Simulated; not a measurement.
**Optical spectrum of BP, level by level**

Aim: to see which settings the spectrum of BP depends on, and what each costs.

Main program and level: unnamed code; DFT, PBE, plane-wave PAW, default files, scalar-relativistic, independent-particle optical response without local fields.

This is a report of a sequence of runs, with most program output left out.

**1. The structure**

It takes space group F-43m (No. 216, cubic). The conventional cell has a = 4.538 Å, b = 4.538 Å, c = 4.538 Å, α = 90.00°, β = 90.00°, γ = 90.00°. P has 4 B at 1.97 Å nearest. Nearest to B lie 4 P at 1.97 Å. Farther neighbours are not listed.

**2. Spectrum**

The spectrum is a sum over vertical transitions between filled and empty bands at the fixed density, so many empty bands are needed.

input.yaml

```yaml
crystal:
  lattice:
    - [0.0, 2.269, 2.269]
    - [2.269, 0.0, 2.269]
    - [2.269, 2.269, 0.0]
  atoms:
    - { symbol: P, position: [0.75, 0.75, 0.75] }
    - { symbol: B, position: [0.0, 0.0, 0.0] }
kpoints:
  mp_grid: { grid: [8, 8, 8] }
scf:
  occupations: { method: fixed }
hamiltonian:
  xc: pbe
  pseudopotentials: { kind: paw }
output:
  optics:
    e_range: [0, 25]
    de: 0.05
    sigma: 0.1
    nscf_kmesh: { grid: [11, 11, 11] }
    bands: auto
```

Started as:

```bash
$ dft run input.yaml --threads 2 --pin off --max-ram 5120MiB --backend cpu --events-out ev --progress --plain --runs-dir out
```

Elapsed: 7.5 s, on 2 threads of Arm Neoverse V1, shared host; peak memory 0.47 GiB.

Numbers from this step:

```
electronic dielectric constant ε∞, mean over x, y and z (by symmetry where fewer were run)                                                          : 9.493
absorption onset, first axis (α over 10⁴ cm⁻¹, or the direct gap if that lies higher)                                                               : 3.404 eV
main peak of Im epsilon, first axis                                                                                                                 : 5.839 eV
centre of weight of the strongest loss peak in the window                                                                                           : 22.17 eV
photocurrent from vertical transitions in a film 500 nm thick on a perfect mirror (two passes), AM1.5G, no front reflection, all carriers collected : 0.5940 mA/cm²
least direct gap on the mesh                                                                                                                        : 3.404 eV
bands summed                                                                                                                                        : 23
spectra valid up to                                                                                                                                 : 37.07 eV
program's estimate of the k-sum error in Im epsilon                                                                                                 : 0.24 %
electrons in the f-sum                                                                                                                              : 7.181
```

The Im ε, any direction has structure finer than the step of the table below, so its rows give means over 1 eV, whole bins alone (the curve runs from 0 to 25 eV). Peaks (eV: height): 5.8: 49.7.

Im ε, any direction against photon energy; means over each step:

| photon energy (eV) | Im ε, any direction |
| --- | --- |
| 2 | 0 |
| 3 | 0.181 |
| 4 | 4.88 |
| 5 | 11.8 |
| 6 | 31.7 |
| 7 | 13.0 |
| 8 | 7.53 |
| 9 | 4.75 |
| 10 | 3.00 |
| 11 | 2.29 |
| 12 | 1.71 |
| 13 | 1.24 |
| 14 | 0.961 |
| 15 | 0.739 |
| 16 | 0.578 |
| 17 | 0.429 |
| 18 | 0.355 |
| 19 | 0.301 |
| 20 | 0.267 |
| 21 | 0.195 |
| 22 | 0.165 |
| 23 | 0.128 |
| 24 | 0.0795 |

**3. Static response, r2SCAN**

Perturbation theory gives the static response with local fields and the functional's kernel, and it needs no empty bands.

This step: DFT, r2SCAN, plane-wave PAW, default files, scalar-relativistic, static field response by perturbation theory with local fields.

input.yaml, the sections that differ from step 2:

```yaml
hamiltonian:
  xc: r2scan
  pseudopotentials: { kind: paw }
dielectric: {}
# crystal, kpoints, scf: as in step 2
# output: removed
```

The job ended after 16 s (2 threads; peak memory 0.49 GiB; 31 s of CPU time).

Read-outs, printed or worked out from the files:

* electronic dielectric constant ε∞, mean over x, y and z (by symmetry where fewer were run): 8.743

ε∞ with local fields:

```
8.74 0.00 0.00
0.00 8.74 0.00
0.00 0.00 8.74
```

Diagonal elements. Born, by row:

| atom | Z*xx (e) | Z*yy (e) | Z*zz (e) |
| --- | --- | --- | --- |
| P1 | 0.46 | 0.46 | 0.46 |
| B2 | -0.46 | -0.46 | -0.46 |

The ε∞ with local fields is isotropic, 8.74.

**4. Functional LDA**

The cell stays as it is, so only the potential changes with the functional.

This step: DFT, LDA, plane-wave PAW, default files, scalar-relativistic, independent-particle optical response without local fields.

input.yaml, the sections that differ from step 3:

```yaml
hamiltonian:
  xc: lda
  pseudopotentials: { kind: paw }
output:
  optics:
    e_range: [0, 25]
    de: 0.05
    sigma: 0.1
    nscf_kmesh: { grid: [11, 11, 11] }
    bands: auto
# crystal, kpoints, scf: as in step 3
# dielectric: removed
```

Run time: 7.4 s. Hardware: 2 threads; peak memory 0.47 GiB.

Read-outs, printed or worked out from the files:

```
electronic dielectric constant ε∞, mean over x, y and z (by symmetry where fewer were run)                                                          : 9.638
absorption onset, first axis (α over 10⁴ cm⁻¹, or the direct gap if that lies higher)                                                               : 3.376 eV
main peak of Im epsilon, first axis                                                                                                                 : 5.773 eV
photocurrent from vertical transitions in a film 500 nm thick on a perfect mirror (two passes), AM1.5G, no front reflection, all carriers collected : 0.6500 mA/cm²
least direct gap on the mesh                                                                                                                        : 3.376 eV
spectra valid up to                                                                                                                                 : 36.93 eV
electrons in the f-sum                                                                                                                              : 7.161
```

The Im ε has structure finer than the step of the table below, so its rows give means over 1 eV, whole bins alone (the curve runs from 0 to 25 eV). Peaks (eV: height): base run 5.8: 49.7; functional LDA 5.8: 49.8.

The runs together. The Im ε by photon energy; means over each step:

| photon energy (eV) | base run | functional LDA |
| --- | --- | --- |
| 2 | 0 | 0 |
| 3 | 0.181 | 0.259 |
| 4 | 4.88 | 5.22 |
| 5 | 11.8 | 12.9 |
| 6 | 31.7 | 31.8 |
| 7 | 13.0 | 12.5 |
| 8 | 7.53 | 7.37 |
| 9 | 4.75 | 4.63 |
| 10 | 3.00 | 2.93 |
| 11 | 2.29 | 2.24 |
| 12 | 1.71 | 1.68 |
| 13 | 1.24 | 1.22 |
| 14 | 0.961 | 0.950 |
| 15 | 0.739 | 0.728 |
| 16 | 0.578 | 0.566 |
| 17 | 0.429 | 0.428 |
| 18 | 0.355 | 0.354 |
| 19 | 0.301 | 0.302 |
| 20 | 0.267 | 0.267 |
| 21 | 0.195 | 0.184 |
| 22 | 0.165 | 0.164 |
| 23 | 0.128 | 0.118 |
| 24 | 0.0795 | 0.0760 |

ε∞ goes from 9.49 to 9.64, the least direct gap goes from 3.40 to 3.38 eV, the onset goes from 3.40 to 3.38 eV and the main peak goes from 5.84 to 5.77 eV, at about the same cost.

**5. Settings drawn wide**

The geometry of step 2 again, with the cutoff and the density grid changed.

A run with unusual but legal settings.

This step: DFT, PBE, plane-wave PAW, default files, scalar-relativistic, independent-particle optical response without local fields.

input.yaml, as its differences from that of step 4:

```diff
@@ -13,3 +13,3 @@
 hamiltonian:
-  xc: lda
+  xc: pbe
   pseudopotentials: { kind: paw }
@@ -22 +22,4 @@
     bands: auto
+basis:
+  ecutwfc: "40.4 Ry"
+  xc_grid: 2
```

Wall time 8.6 s (2 threads); peak memory 0.49 GiB.

Read-outs, printed or worked out from the files:

| Property | Result |
| --- | --- |
| electronic dielectric constant ε∞, mean over x, y and z (by symmetry where fewer were run) | 9.493 |
| absorption onset, first axis (α over 10⁴ cm⁻¹, or the direct gap if that lies higher) | 3.404 eV |
| main peak of Im epsilon, first axis | 5.839 eV |
| photocurrent from vertical transitions in a film 500 nm thick on a perfect mirror (two passes), AM1.5G, no front reflection, all carriers collected | 0.5938 mA/cm² |
| least direct gap on the mesh | 3.404 eV |
| spectra valid up to | 37.07 eV |
| electrons in the f-sum | 7.181 |

The Im ε has structure finer than the step of the table below, so its rows give means over 0.5 eV, whole bins alone (the curve runs from 0 to 25 eV). Peaks (eV: height): base run 5.85: 49.7; settings drawn wide 5.85: 49.8.

The runs together. Table of Im ε by photon energy; means over each step:

| photon energy (eV) | base run | settings drawn wide |
| --- | --- | --- |
| 3.0 | 0.00101 | 0.00100 |
| 3.5 | 1.90 | 1.90 |
| 4.0 | 4.91 | 4.91 |
| 4.5 | 7.31 | 7.31 |
| 5.0 | 11.1 | 11.1 |
| 5.5 | 25.2 | 25.2 |
| 6.0 | 36.8 | 36.8 |
| 6.5 | 18.7 | 18.7 |
| 7.0 | 12.5 | 12.5 |
| 7.5 | 9.24 | 9.24 |
| 8.0 | 7.49 | 7.49 |
| 8.5 | 6.01 | 6.01 |
| 9.0 | 4.73 | 4.73 |
| 9.5 | 3.69 | 3.69 |
| 10.0 | 2.94 | 2.94 |
| 10.5 | 2.59 | 2.59 |
| 11.0 | 2.34 | 2.34 |
| 11.5 | 1.89 | 1.89 |
| 12.0 | 1.73 | 1.73 |
| 12.5 | 1.47 | 1.47 |
| 13.0 | 1.22 | 1.22 |
| 13.5 | 1.08 | 1.08 |
| 14.0 | 0.961 | 0.961 |
| 14.5 | 0.845 | 0.845 |
| 15.0 | 0.731 | 0.731 |
| 15.5 | 0.658 | 0.658 |
| 16.0 | 0.580 | 0.580 |
| 16.5 | 0.490 | 0.490 |
| 17.0 | 0.427 | 0.427 |
| 17.5 | 0.391 | 0.391 |
| 18.0 | 0.354 | 0.354 |
| 18.5 | 0.322 | 0.322 |
| 19.0 | 0.303 | 0.303 |
| 19.5 | 0.280 | 0.280 |
| 20.0 | 0.271 | 0.271 |
| 20.5 | 0.239 | 0.239 |
| 21.0 | 0.190 | 0.190 |
| 21.5 | 0.169 | 0.169 |
| 22.0 | 0.165 | 0.165 |
| 22.5 | 0.163 | 0.163 |
| 23.0 | 0.125 | 0.125 |
| 23.5 | 0.0948 | 0.0948 |
| 24.0 | 0.0793 | 0.0793 |
| 24.5 | 0.0695 | 0.0695 |

ε∞ stays at 9.49, the least direct gap stays at 3.40 eV, the onset stays at 3.40 eV and the main peak stays at 5.84 eV, at about the same cost.

**6. Settings drawn wide**

Against step 2, at the same geometry, the solver changes.

input.yaml, as its differences from that of step 5:

```diff
@@ -12,2 +12,3 @@
   occupations: { method: fixed }
+  eigensolver: { kind: davidson }
 hamiltonian:
@@ -22,4 +23 @@
     bands: auto
-basis:
-  ecutwfc: "40.4 Ry"
-  xc_grid: 2
```

It took 7.3 s on 2 threads; peak memory 0.47 GiB.

Numbers from this step:

* photocurrent from vertical transitions in a film 500 nm thick on a perfect mirror (two passes), AM1.5G, no front reflection, all carriers collected: 0.5940 mA/cm²

The Im ε has structure finer than the step of the table below, so its rows give means over 0.5 eV, whole bins alone (the curve runs from 0 to 25 eV). Peaks (eV: height): base run 5.85: 49.7; settings drawn wide 5.85: 49.7.

The runs together. The Im ε by photon energy; means over each step:

| photon energy (eV) | base run | settings drawn wide |
| --- | --- | --- |
| 3.0 | 0.00101 | 0.00101 |
| 3.5 | 1.90 | 1.90 |
| 4.0 | 4.91 | 4.91 |
| 4.5 | 7.31 | 7.31 |
| 5.0 | 11.1 | 11.1 |
| 5.5 | 25.2 | 25.2 |
| 6.0 | 36.8 | 36.8 |
| 6.5 | 18.7 | 18.7 |
| 7.0 | 12.5 | 12.5 |
| 7.5 | 9.24 | 9.24 |
| 8.0 | 7.49 | 7.49 |
| 8.5 | 6.01 | 6.01 |
| 9.0 | 4.73 | 4.73 |
| 9.5 | 3.69 | 3.69 |
| 10.0 | 2.94 | 2.94 |
| 10.5 | 2.59 | 2.59 |
| 11.0 | 2.34 | 2.34 |
| 11.5 | 1.89 | 1.89 |
| 12.0 | 1.73 | 1.73 |
| 12.5 | 1.47 | 1.47 |
| 13.0 | 1.22 | 1.22 |
| 13.5 | 1.08 | 1.08 |
| 14.0 | 0.961 | 0.961 |
| 14.5 | 0.845 | 0.845 |
| 15.0 | 0.731 | 0.731 |
| 15.5 | 0.658 | 0.658 |
| 16.0 | 0.580 | 0.580 |
| 16.5 | 0.490 | 0.490 |
| 17.0 | 0.427 | 0.427 |
| 17.5 | 0.391 | 0.391 |
| 18.0 | 0.354 | 0.354 |
| 18.5 | 0.322 | 0.322 |
| 19.0 | 0.303 | 0.303 |
| 19.5 | 0.280 | 0.280 |
| 20.0 | 0.271 | 0.271 |
| 20.5 | 0.239 | 0.239 |
| 21.0 | 0.190 | 0.190 |
| 21.5 | 0.169 | 0.169 |
| 22.0 | 0.165 | 0.165 |
| 22.5 | 0.163 | 0.163 |
| 23.0 | 0.125 | 0.125 |
| 23.5 | 0.0948 | 0.0948 |
| 24.0 | 0.0793 | 0.0793 |
| 24.5 | 0.0695 | 0.0695 |

ε∞ stays at 9.49, the least direct gap stays at 3.40 eV, the onset stays at 3.40 eV and the main peak stays at 5.84 eV, at about the same cost.

**7. Runs side by side**

Missteps, static runs and runs along another axis are left out of this table.

Times are for 2 threads of Arm Neoverse V1, shared host. The runs compared:

| no. | run | electronic dielectric constant ε∞, mean over x, y and z (by symmetry where fewer were run) | main peak of Im epsilon, first axis (eV) | absorption onset, first axis (α over 10⁴ cm⁻¹, or the direct gap if that lies higher) (eV) | time | memory (GiB) |
| --- | --- | --- | --- | --- | --- | --- |
| 1 | spectrum | 9.493 | 5.839 | 3.404 | 7.5 s | 0.47 |
| 2 | functional LDA | 9.638 | 5.773 | 3.376 | 7.4 s | 0.47 |
| 3 | settings drawn wide | 9.493 | 5.839 | 3.404 | 8.6 s | 0.49 |
| 4 | settings drawn wide | 9.493 | 5.839 | 3.404 | 7.3 s | 0.47 |

**8. Outcome**

```
electronic dielectric constant ε∞, mean over x, y and z (by symmetry where fewer were run) (independent particles)                                  : 9.49
absorption onset, first axis (α over 10⁴ cm⁻¹, or the direct gap if that lies higher)                                                               : 3.40 eV
main peak of Im epsilon, first axis                                                                                                                 : 5.84 eV
centre of weight of the strongest loss peak in the window, first axis                                                                               : 22.2 eV
photocurrent from vertical transitions in a film 500 nm thick on a perfect mirror (two passes), AM1.5G, no front reflection, all carriers collected : 0.594 mA/cm²
electronic dielectric constant ε∞, mean over x, y and z (by symmetry where fewer were run) (static response, r2SCAN)                                : 8.74
```

**Reading.** ε∞ moves most in “functional LDA” (+2 %). It changes by under 1 % in “settings drawn wide” and “settings drawn wide”. Lines 0.1 eV wide carry a tail of absorption under the direct gap, past the threshold already at 3.33 eV. Across the runs of step 7 the electronic dielectric constant ε∞, mean over x, y and z (by symmetry where fewer were run) runs from 9.493 (settings drawn wide (3)) to 9.638 (functional LDA). In the base spectrum excitons and phonon-assisted transitions are missing, and so are local fields; PBE gaps are as a rule too small, which pulls the onset down and ε∞ up. In the base run ε includes the program's bounded estimate of what the bands above those summed add. Besides steps told in other documents, this task had 1 step that the program refused or didn't finish; those not told in a step above aren't shown.

[Logs are printed without paths, hosts, clocks, repeated set-up lines and the standing remarks that a program may print on its own settings, such as how far it seeks lower states.]

[Hosts, paths, dates, database ids (printed as entryN), source tags and the programs' standing remarks are cut or masked in the printed files.]
